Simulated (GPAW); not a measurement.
## Collinear magnetic orders of CaMn2P2 with GPAW

Does CaMn2P2 prefer parallel or opposed moments, or none?

Calculated with GPAW 26.7.0; PBE; plane waves with GPAW's PAW setups, scalar-relativistic.

## (1) The structure

Symmetry: P-3m1, No. 164, trigonal system. The conventional cell has a = 3.795 Å, b = 3.795 Å, c = 6.782 Å, α = 90.00°, β = 90.00°, γ = 120.00°. Nearest to Ca lie 6 P at 2.91 Å. Nearest to Mn lie 4 P at 2.27 to 2.30 Å. P has 4 Mn at 2.27 to 2.30 Å and 3 Ca at 2.91 Å nearest. Farther neighbours are not listed.

As a file:

```cif
data_structure
_symmetry_space_group_name_H-M 'P 1'
_symmetry_Int_Tables_number 1
_cell_length_a 3.7946
_cell_length_b 3.7946
_cell_length_c 6.7817
_cell_angle_alpha 90.000
_cell_angle_beta 90.000
_cell_angle_gamma 120.000
_cell_volume 84.57
loop_
_atom_site_label
_atom_site_type_symbol
_atom_site_fract_x
_atom_site_fract_y
_atom_site_fract_z
_atom_site_occupancy
Ca1 Ca 0.00000 0.00000 0.00000 1
Mn2 Mn 0.33333 0.66667 0.61665 1
Mn3 Mn 0.66667 0.33333 0.38335 1
P4 P 0.66667 0.33333 0.71801 1
P5 P 0.33333 0.66667 0.28199 1
```

The cell comes from a database of computed structures and need not be the stable phase.

## (2) Start 1: ferro ++

Parallel moments need no larger cell; this start tests for a ferromagnetic state only.

order1.py

```python
import json
import numpy as np
from ase import Atoms
from ase.parallel import paropen, parprint
from gpaw import GPAW

atoms = Atoms(['Ca', 'Mn', 'Mn', 'P', 'P'],
    cell=[[3.79455473, 0.0, 0.0],
         [-1.89727736, 3.28618079, 0.0],
         [0.0, 0.0, 6.781744]],
    scaled_positions=[[0.0, 0.0, 0.0],
         [0.33333333, 0.66666667, 0.61665],
         [0.66666667, 0.33333333, 0.38335],
         [0.66666667, 0.33333333, 0.718005],
         [0.33333333, 0.66666667, 0.281995]],
    pbc=True,
    magmoms=[0.0, 3.5, 3.5, 0.0, 0.0])
atoms.calc = GPAW(mode={'name': 'pw', 'ecut': 550},
    xc='PBE',
    kpts={'size': (10, 10, 6), 'gamma': True},
    occupations={'name': 'fermi-dirac', 'width': 0.15},
    convergence={'density': 1e-05, 'energy': 1e-05},
    maxiter=200,
    txt='order1.txt')
e = atoms.get_potential_energy(force_consistent=True)
res = {'free_energy': e, 'energy_sigma0': atoms.get_potential_energy(), 'fermi_energy': atoms.calc.get_fermi_level()}
res['moments'] = atoms.get_magnetic_moments().tolist()
res['total'] = atoms.get_magnetic_moment()
parprint('site moments (muB):', np.round(res['moments'], 3))
parprint(f"total moment: {res['total']:.3f} muB")
parprint(f'free energy: {e:.6f} eV')
atoms.calc.write('order1.gpw')
with paropen('results.json', 'w') as f:
    json.dump(res, f)
```

Launch:

```console
$ OMP_NUM_THREADS=1 mpirun -n 4 gpaw python order1.py > order1.log
```

Numbers of over 12 decimals in the logs are rounded to 6 here.

What it wrote:

```text
site moments (muB): [-1.000e-03  1.885e+00  1.885e+00 -6.900e-02 -6.900e-02]
total moment: 3.770 muB
free energy: -35.686153 eV

--- order1.txt ---
Input parameters:
  mode=PW(ecut=550),
  convergence={'density': 1e-05, 'energy': 1e-05},
  kpts=MonkhorstPack(size=(10, 10, 6), gamma=True),
  maxiter=200,
  occupations=Occupations(name='fermi-dirac', width=0.15),
  xc=XC(name='PBE')

Diagonalizing LCAO Hamiltonian
Converting LCAO to pw mode

            P
        Mn

        P   Mn

       Ca

Atoms  # Å, Bohr magnetons
|   | symbol |         x |        y |        z |    initial magnetic moments |
|---|--------|-----------|----------|----------|-----------------------------|
| 0 |     Ca |  0.000000 | 0.000000 | 0.000000 | ( 0.0000,  0.0000,  0.0000) |
| 1 |     Mn | -0.000000 | 2.190787 | 4.181962 | ( 0.0000,  0.0000,  3.5000) |
| 2 |     Mn |  1.897277 | 1.095394 | 2.599782 | ( 0.0000,  0.0000,  3.5000) |
| 3 |      P |  1.897277 | 1.095394 | 4.869326 | ( 0.0000,  0.0000,  0.0000) |
| 4 |      P | -0.000000 | 2.190787 | 1.912418 | ( 0.0000,  0.0000,  0.0000) |

Unit cell  # Å
| periodic |         x |        y |        z |  lengths |     angles |
|----------|-----------|----------|----------|----------|------------|
|      yes |  3.794555 | 0.000000 | 0.000000 | 3.794555 |  90.000000 |
|      yes | -1.897277 | 3.286181 | 0.000000 | 3.794555 |  90.000000 |
|      yes |  0.000000 | 0.000000 | 6.781744 | 6.781744 | 120.000000 |

Number of symmetries: 4

BZ-sampling:
  Number of BZ points: 600
  Number of IBZ points: 172

  Monkhorst-Pack size: [10, 10, 6]
  Monkhorst-Pack shift: [0.05, 0.05, 0.083333]

K-points  # in reciprocal-cell coordinates
|     |                                coordinates |     weight |
|-----|--------------------------------------------|------------|
|   0 | (  0.00000000,   0.00000000,   0.00000000) | 0.00166667 |
|   1 | (  0.00000000,   0.00000000,   0.16666667) | 0.00333333 |
|   2 | (  0.00000000,   0.00000000,   0.33333333) | 0.00333333 |
|   3 | (  0.00000000,   0.00000000,   0.50000000) | 0.00166667 |
|   4 | (  0.10000000,  -0.20000000,   0.00000000) | 0.00333333 |
|   5 | (  0.10000000,  -0.20000000,   0.16666667) | 0.00666667 |
|   6 | (  0.10000000,  -0.20000000,   0.33333333) | 0.00666667 |
|   7 | (  0.10000000,  -0.20000000,   0.50000000) | 0.00333333 |
|   8 | (  0.10000000,  -0.10000000,  -0.33333333) | 0.00666667 |
|   9 | (  0.10000000,  -0.10000000,  -0.16666667) | 0.00666667 |
| ... |                                            |            |
| 171 | (  0.50000000,   0.50000000,   0.50000000) | 0.00333333 |

Plane wave coefficients: 2508
Cutoff: 550.0 eV

Spin-components: 2 (collinear spins)
Bands:           39
Projectors:      27
Spin-degeneracy: 1
Datatype:        complex128

Parallelization:
  kpt:    4
  domain: 1
  band:   1

Density:
  Valence electrons: 50.0
  Components: 2
  Grid points: [21 21 40]
  Charge: 0.0  # |e|

Potential:
  Grid points: [21 21 40]

species:
  Ca:
    name:    Calcium
    Z:       20.0
    valence: 10
    core:    10
    charge:  0.0  # [|e|]
    compensation charges:
      type: gauss
      rc: 0.37  # [Å]
      lmax: 2
    cutoffs:
      filter: 2.10  # [Å]
      core: 1.17  # [Å]
    projectors
    | kind |    occ | energy [eV] | rcut [Å] |
    |------|--------|-------------|----------|
    |   3s |  2.000 |     -47.086 |    1.175 |
    |   4s |  2.000 |      -3.766 |    1.175 |
    |   3p |  6.000 |     -28.008 |    1.154 |
    |    p |        |      -0.797 |    1.154 |
    |    d |        |       0.000 |    0.937 |

    Using partial waves for Ca as LCAO basis

  Mn:
    name:    Manganese
    Z:       25.0
    valence: 15
    core:    10
    charge:  0.0  # [|e|]
    compensation charges:
      type: gauss
      rc: 0.38  # [Å]
      lmax: 2
    cutoffs:
      filter: 2.14  # [Å]
      core: 0.86  # [Å]
    projectors
    | kind |    occ | energy [eV] | rcut [Å] |
    |------|--------|-------------|----------|
    |   3s |  2.000 |     -85.859 |    1.275 |
    |   4s |  2.000 |      -5.106 |    1.275 |
    |   3p |  6.000 |     -54.597 |    1.281 |
    |   4p |  0.000 |      -1.371 |    1.281 |
    |   3d |  5.000 |      -6.771 |    1.138 |
    |    d |        |      20.441 |    1.138 |

    Using partial waves for Mn as LCAO basis

  P:
    name:    Phosphorus
    Z:       15.0
    valence: 5
    core:    10
    charge:  0.0  # [|e|]
    compensation charges:
      type: gauss
      rc: 0.30  # [Å]
      lmax: 2
    cutoffs:
      filter: 1.69  # [Å]
      core: 1.81  # [Å]
    projectors
    | kind |    occ | energy [eV] | rcut [Å] |
    |------|--------|-------------|----------|
    |   3s |  2.000 |     -13.968 |    0.953 |
    |   3p |  3.000 |      -5.506 |    0.953 |
    |    s |        |      13.244 |    0.953 |
    |    p |        |      21.705 |    0.953 |
    |    d |        |       0.000 |    0.953 |

    Using partial waves for P as LCAO basis

Reference energy: -100144.872695  # eV

eigensolver:
  PPCG
  Converge bands: occupied
  niter=2

density mixing:
  MSR1-Mixer
  Pratt-step length: 0.05
  Maximum mixing coefficient: 0.75
  Old densities: 10
  SVD Regularization: 0.005
  Good broyden scale: 1.0
  Trust region scale: 1.0
  Backstep threshold: 4.0
  History deletion threshold: 6.0
  Fourier metric: weight=20.0, sigma=0.015

occupation numbers:
  Fermi-Dirac:
    width: 0.1500  # eV

poisson solver:
  ecut: 4400.0  # eV

xc functional:
  name: PBE with 2 nearest neighbor stencil

convergence criteria:
- Maximum integral of absolute [dens]ity change: 1e-05 electrons / valence electron
- Maximum [total energy] change in last 3 cyles: 1e-05 eV / valence electron
- Maximum integral of absolute [eigenst]ate change: 4e-08 eV^2 / valence electron
maximum number of iterations: 200

SCF iterations
|iter     |      energy | eigst |  dens |  magmom |
|---------|-------------|-------|-------|---------|
|iter:   1|  -35.014139 | +0.47 |       |  +7.0204|
|iter:   2|  -35.206738 | -0.84 | -1.02 |  +6.9218|
|iter:   3|  -35.309958 | -1.81 | -1.10 |  +6.3224|
|iter:   4|  -35.444960 | -2.30 | -1.20 |  +5.4306|
|iter:   5|  -35.531978 | -2.29 | -1.49 |  +4.4854|
|iter:   6|  -35.555831 | -3.02 | -1.95 |  +4.0045|
|iter:   7|  -35.557043 | -3.52 | -2.16 |  +3.8583|
|iter:   8|  -35.555347 | -4.01 | -2.37 |  +3.7927|
|iter:   9|  -35.554691 | -4.58 | -2.74 |  +3.7815|
|iter:  10|  -35.554575 | -5.51 | -3.36 |  +3.7779|
|iter:  11|  -35.554497c| -6.10 | -3.83 |  +3.7733|
|iter:  12|  -35.554477c| -6.95 | -4.23 |  +3.7711|
|iter:  13|  -35.554470c| -7.53c| -4.74 |  +3.7703|
|iter:  14|  -35.554469c| -8.17c| -5.34c|  +3.7702|

Converged in 14 steps
Energy contributions relative to reference atoms: (reference = -100144.872695)

Energy contributions:
  Kinetic:          20.352916
  Coulomb:         -15.693701
  Zero:             -0.241938
  External:          0.000000
  Xc:              -39.840064
  Entropy:          -0.263366
  Spinorbit:         0.000000
  ----------------------------
  Free energy:     -35.686153
  Extrapolated:    -35.554469

dipole moment: (-6.258396, -10.839860, -22.370393)  # |e|*Ang

Total magnetic moment: (0.000000, 0.000000, 3.770231)

Local magnetic moments
|        x |        y |         z |
|----------|----------|-----------|
| 0.000000 | 0.000000 | -0.000826 |  # Ca   0
| 0.000000 | 0.000000 |  1.884898 |  # Mn   1
| 0.000000 | 0.000000 |  1.884898 |  # Mn   2
| 0.000000 | 0.000000 | -0.068694 |  # P    3
| 0.000000 | 0.000000 | -0.068694 |  # P    4

Fermi level: 7.397
Eigenvalues  # (at kpt = [0.000, 0.000, 0.000])
| band index |      eig [eV] | occ [0-1] |      eig [eV] | occ [0-1] |
|------------|---------------|-----------|---------------|-----------|
|          0 |       -72.634 |     1.000 |       -70.550 |     1.000 |
|        ... |               |           |               |           |
|         16 |         3.354 |     1.000 |         4.229 |     1.000 |
|         17 |         3.444 |     1.000 |         4.230 |     1.000 |
|         18 |         3.668 |     1.000 |         4.418 |     1.000 |
|         19 |         3.668 |     1.000 |         4.418 |     1.000 |
|         20 |         5.464 |     1.000 |         6.645 |     0.993 |
|         21 |         5.464 |     1.000 |         6.645 |     0.993 |
|         22 |         6.190 |     1.000 |         7.977 |     0.020 |
|         23 |         6.648 |     0.993 |         8.193 |     0.005 |
|         24 |         6.648 |     0.993 |         8.193 |     0.005 |
|         25 |         8.827 |     0.000 |         9.578 |     0.000 |
|         26 |         8.827 |     0.000 |         9.838 |     0.000 |
|         27 |         9.400 |     0.000 |         9.838 |     0.000 |
|         28 |         9.819 |     0.000 |        10.563 |     0.000 |
|         29 |        10.173 |     0.000 |        10.957 |     0.000 |
|         30 |        10.173 |     0.000 |        10.957 |     0.000 |
|        ... |               |           |               |           |
|         38 |        17.034 |     0.000 |        17.260 |     0.000 |

No gap
No difference between direct/indirect transitions
```

Elapsed: 3.2 min, on 4 MPI ranks of Arm Neoverse V2, shared host; peak memory 1.4 GiB; 13 min of CPU time.

Spin moment in the augmentation sphere by atom:

```tsv
atom	spin moment in the augmentation sphere (μB)
Ca1	0.00
Mn2	1.88
Mn3	1.88
P4	-0.07
P5	-0.07
```

This step gave:

* magnetization: 3.770 μB
* final state: ferromagnetic

After 14 cycles the largest moment stands at 1.88 μB.

## (3) Start 2: antiferro +-

Reversing part of the moments tests the sign of the couplings between them.

order2.py is the script of step 2 with these lines changed:

```diff
@@ -16,3 +16,3 @@
     pbc=True,
-    magmoms=[0.0, 3.5, 3.5, 0.0, 0.0])
+    magmoms=[0.0, 3.5, -3.5, 0.0, 0.0])
 atoms.calc = GPAW(mode={'name': 'pw', 'ecut': 550},
@@ -23,3 +23,3 @@
     maxiter=200,
-    txt='order1.txt')
+    txt='order2.txt')
 e = atoms.get_potential_energy(force_consistent=True)
@@ -31,3 +31,3 @@
 parprint(f'free energy: {e:.6f} eV')
-atoms.calc.write('order1.gpw')
+atoms.calc.write('order2.gpw')
 with paropen('results.json', 'w') as f:
```

Launch:

```console
$ OMP_NUM_THREADS=1 mpirun -n 4 gpaw python order2.py > order2.log
```

What it wrote:

```text
site moments (muB): [-0.     2.346 -2.346 -0.026  0.026]
total moment: 0.000 muB
free energy: -35.695056 eV

--- order2.txt ---
Input parameters:
  mode=PW(ecut=550),
  convergence={'density': 1e-05, 'energy': 1e-05},
  kpts=MonkhorstPack(size=(10, 10, 6), gamma=True),
  maxiter=200,
  occupations=Occupations(name='fermi-dirac', width=0.15),
  xc=XC(name='PBE')

Diagonalizing LCAO Hamiltonian
Converting LCAO to pw mode

            P
        Mn

        P   Mn

       Ca

Atoms  # Å, Bohr magnetons
|   | symbol |         x |        y |        z |    initial magnetic moments |
|---|--------|-----------|----------|----------|-----------------------------|
| 0 |     Ca |  0.000000 | 0.000000 | 0.000000 | ( 0.0000,  0.0000,  0.0000) |
| 1 |     Mn | -0.000000 | 2.190787 | 4.181962 | ( 0.0000,  0.0000,  3.5000) |
| 2 |     Mn |  1.897277 | 1.095394 | 2.599782 | ( 0.0000,  0.0000, -3.5000) |
| 3 |      P |  1.897277 | 1.095394 | 4.869326 | ( 0.0000,  0.0000,  0.0000) |
| 4 |      P | -0.000000 | 2.190787 | 1.912418 | ( 0.0000,  0.0000,  0.0000) |

Unit cell  # Å
| periodic |         x |        y |        z |  lengths |     angles |
|----------|-----------|----------|----------|----------|------------|
|      yes |  3.794555 | 0.000000 | 0.000000 | 3.794555 |  90.000000 |
|      yes | -1.897277 | 3.286181 | 0.000000 | 3.794555 |  90.000000 |
|      yes |  0.000000 | 0.000000 | 6.781744 | 6.781744 | 120.000000 |

Number of symmetries: 2

BZ-sampling:
  Number of BZ points: 600
  Number of IBZ points: 172

  Monkhorst-Pack size: [10, 10, 6]
  Monkhorst-Pack shift: [0.05, 0.05, 0.083333]

Plane wave coefficients: 2508
Cutoff: 550.0 eV

Spin-components: 2 (collinear spins)
Bands:           34
Projectors:      27
Spin-degeneracy: 1
Datatype:        complex128

Parallelization:
  kpt:    4
  domain: 1
  band:   1

Density:
  Valence electrons: 50.0
  Components: 2
  Grid points: [21 21 40]
  Charge: 0.0  # |e|

Potential:
  Grid points: [21 21 40]

[... setups left out ...]
Reference energy: -100144.872695  # eV

eigensolver:
  PPCG
  Converge bands: occupied
  niter=2

density mixing:
  MSR1-Mixer
  Pratt-step length: 0.05
  Maximum mixing coefficient: 0.75
  Old densities: 10
  SVD Regularization: 0.005
  Good broyden scale: 1.0
  Trust region scale: 1.0
  Backstep threshold: 4.0
  History deletion threshold: 6.0
  Fourier metric: weight=20.0, sigma=0.015

occupation numbers:
  Fermi-Dirac:
    width: 0.1500  # eV

poisson solver:
  ecut: 4400.0  # eV

xc functional:
  name: PBE with 2 nearest neighbor stencil

convergence criteria:
- Maximum integral of absolute [dens]ity change: 1e-05 electrons / valence electron
- Maximum [total energy] change in last 3 cyles: 1e-05 eV / valence electron
- Maximum integral of absolute [eigenst]ate change: 4e-08 eV^2 / valence electron
maximum number of iterations: 200

SCF iterations
|iter     |      energy | eigst |  dens |  magmom |
|---------|-------------|-------|-------|---------|
|iter:   1|  -35.524361 | +0.43 |       |  +0.0000|
|iter:   2|  -35.576317 | -0.82 | -1.12 |  -0.0000|
|iter:   3|  -35.504000 | -1.60 | -1.20 |  +0.0000|
|iter:   4|  -35.507054 | -2.16 | -1.30 |  -0.0000|
|iter:   5|  -35.547573 | -2.24 | -1.57 |  +0.0000|
|iter:   6|  -35.557944 | -2.91 | -2.09 |  -0.0000|
|iter:   7|  -35.558621 | -3.52 | -2.36 |  +0.0000|
|iter:   8|  -35.557460 | -3.93 | -2.55 |  -0.0000|
|iter:   9|  -35.556613 | -4.60 | -2.99 |  +0.0000|
|iter:  10|  -35.556598 | -5.62 | -3.50 |  -0.0000|
|iter:  11|  -35.556567c| -6.01 | -3.77 |  +0.0001|
|iter:  12|  -35.556505c| -6.19 | -3.41 |  -0.0000|
|iter:  13|  -35.556442c| -6.83 | -4.04 |  +0.0000|
|iter:  14|  -35.556414c| -7.47c| -4.47 |  +0.0000|
|iter:  15|  -35.556408c| -7.69c| -4.88 |  +0.0000|
|iter:  16|  -35.556406c| -8.17c| -5.29c|  +0.0000|

Converged in 16 steps
Energy contributions relative to reference atoms: (reference = -100144.872695)

Energy contributions:
  Kinetic:          28.959652
  Coulomb:         -22.718392
  Zero:             -0.259464
  External:          0.000000
  Xc:              -41.399552
  Entropy:          -0.277299
  Spinorbit:         0.000000
  ----------------------------
  Free energy:     -35.695056
  Extrapolated:    -35.556406

dipole moment: (-6.258435, -10.839920, -22.370528)  # |e|*Ang

Total magnetic moment: (0.000000, 0.000000, 0.000002)

Local magnetic moments
|        x |        y |         z |
|----------|----------|-----------|
| 0.000000 | 0.000000 | -0.000000 |  # Ca   0
| 0.000000 | 0.000000 |  2.345653 |  # Mn   1
| 0.000000 | 0.000000 | -2.345651 |  # Mn   2
| 0.000000 | 0.000000 | -0.026360 |  # P    3
| 0.000000 | 0.000000 |  0.026361 |  # P    4

Fermi level: 7.434
Eigenvalues  # (at kpt = [0.000, 0.000, 0.000])
| band index |      eig [eV] | occ [0-1] |      eig [eV] | occ [0-1] |
|------------|---------------|-----------|---------------|-----------|
|          0 |       -72.833 |     1.000 |       -72.833 |     1.000 |
|        ... |               |           |               |           |
|         15 |         3.480 |     1.000 |         3.480 |     1.000 |
|         16 |         3.480 |     1.000 |         3.480 |     1.000 |
|         17 |         3.760 |     1.000 |         3.760 |     1.000 |
|         18 |         4.216 |     1.000 |         4.216 |     1.000 |
|         19 |         4.216 |     1.000 |         4.216 |     1.000 |
|         20 |         5.784 |     1.000 |         5.784 |     1.000 |
|         21 |         5.784 |     1.000 |         5.784 |     1.000 |
|         22 |         7.108 |     0.898 |         7.108 |     0.898 |
|         23 |         7.801 |     0.079 |         7.801 |     0.079 |
|         24 |         7.802 |     0.079 |         7.802 |     0.079 |
|         25 |         9.209 |     0.000 |         9.209 |     0.000 |
|         26 |         9.210 |     0.000 |         9.209 |     0.000 |
|         27 |         9.437 |     0.000 |         9.437 |     0.000 |
|         28 |        10.336 |     0.000 |        10.336 |     0.000 |
|         29 |        10.738 |     0.000 |        10.738 |     0.000 |
|         30 |        10.738 |     0.000 |        10.738 |     0.000 |
|        ... |               |           |               |           |
|         33 |        15.989 |     0.000 |        15.985 |     0.000 |

No gap
No difference between direct/indirect transitions
```

The job ended after 3.1 min (4 MPI ranks; peak memory 1.4 GiB).

Spin moment in the augmentation sphere by atom:

```tsv
atom	spin moment in the augmentation sphere (μB)
Ca1	0.00
Mn2	2.35
Mn3	-2.35
P4	-0.03
P5	0.03
```

Numbers from this step:

| Quantity | Value |
| --- | --- |
| magnetization | 0 μB |
| final state | antiferromagnetic |

It lies 4.45 meV a seeded atom under the first start, and its largest moment is 2.35 μB against 1.88 μB.

(Continued in part 2 of 2.)

[Logs and program files are shortened in this print: banners, set-up blocks, solver, clock and traceback lines can be left out without a mark of their own.]

[Logs are printed without paths, hosts, clocks, repeated set-up lines and the standing remarks that a program may print on its own settings, such as how far it seeks lower states.]

[Hosts, paths, dates, database ids (printed as entryN), source tags and the programs' standing remarks are cut or masked in the printed files.]

[Where a cell is said to come from a database of computed structures, the database is the Materials Project.]
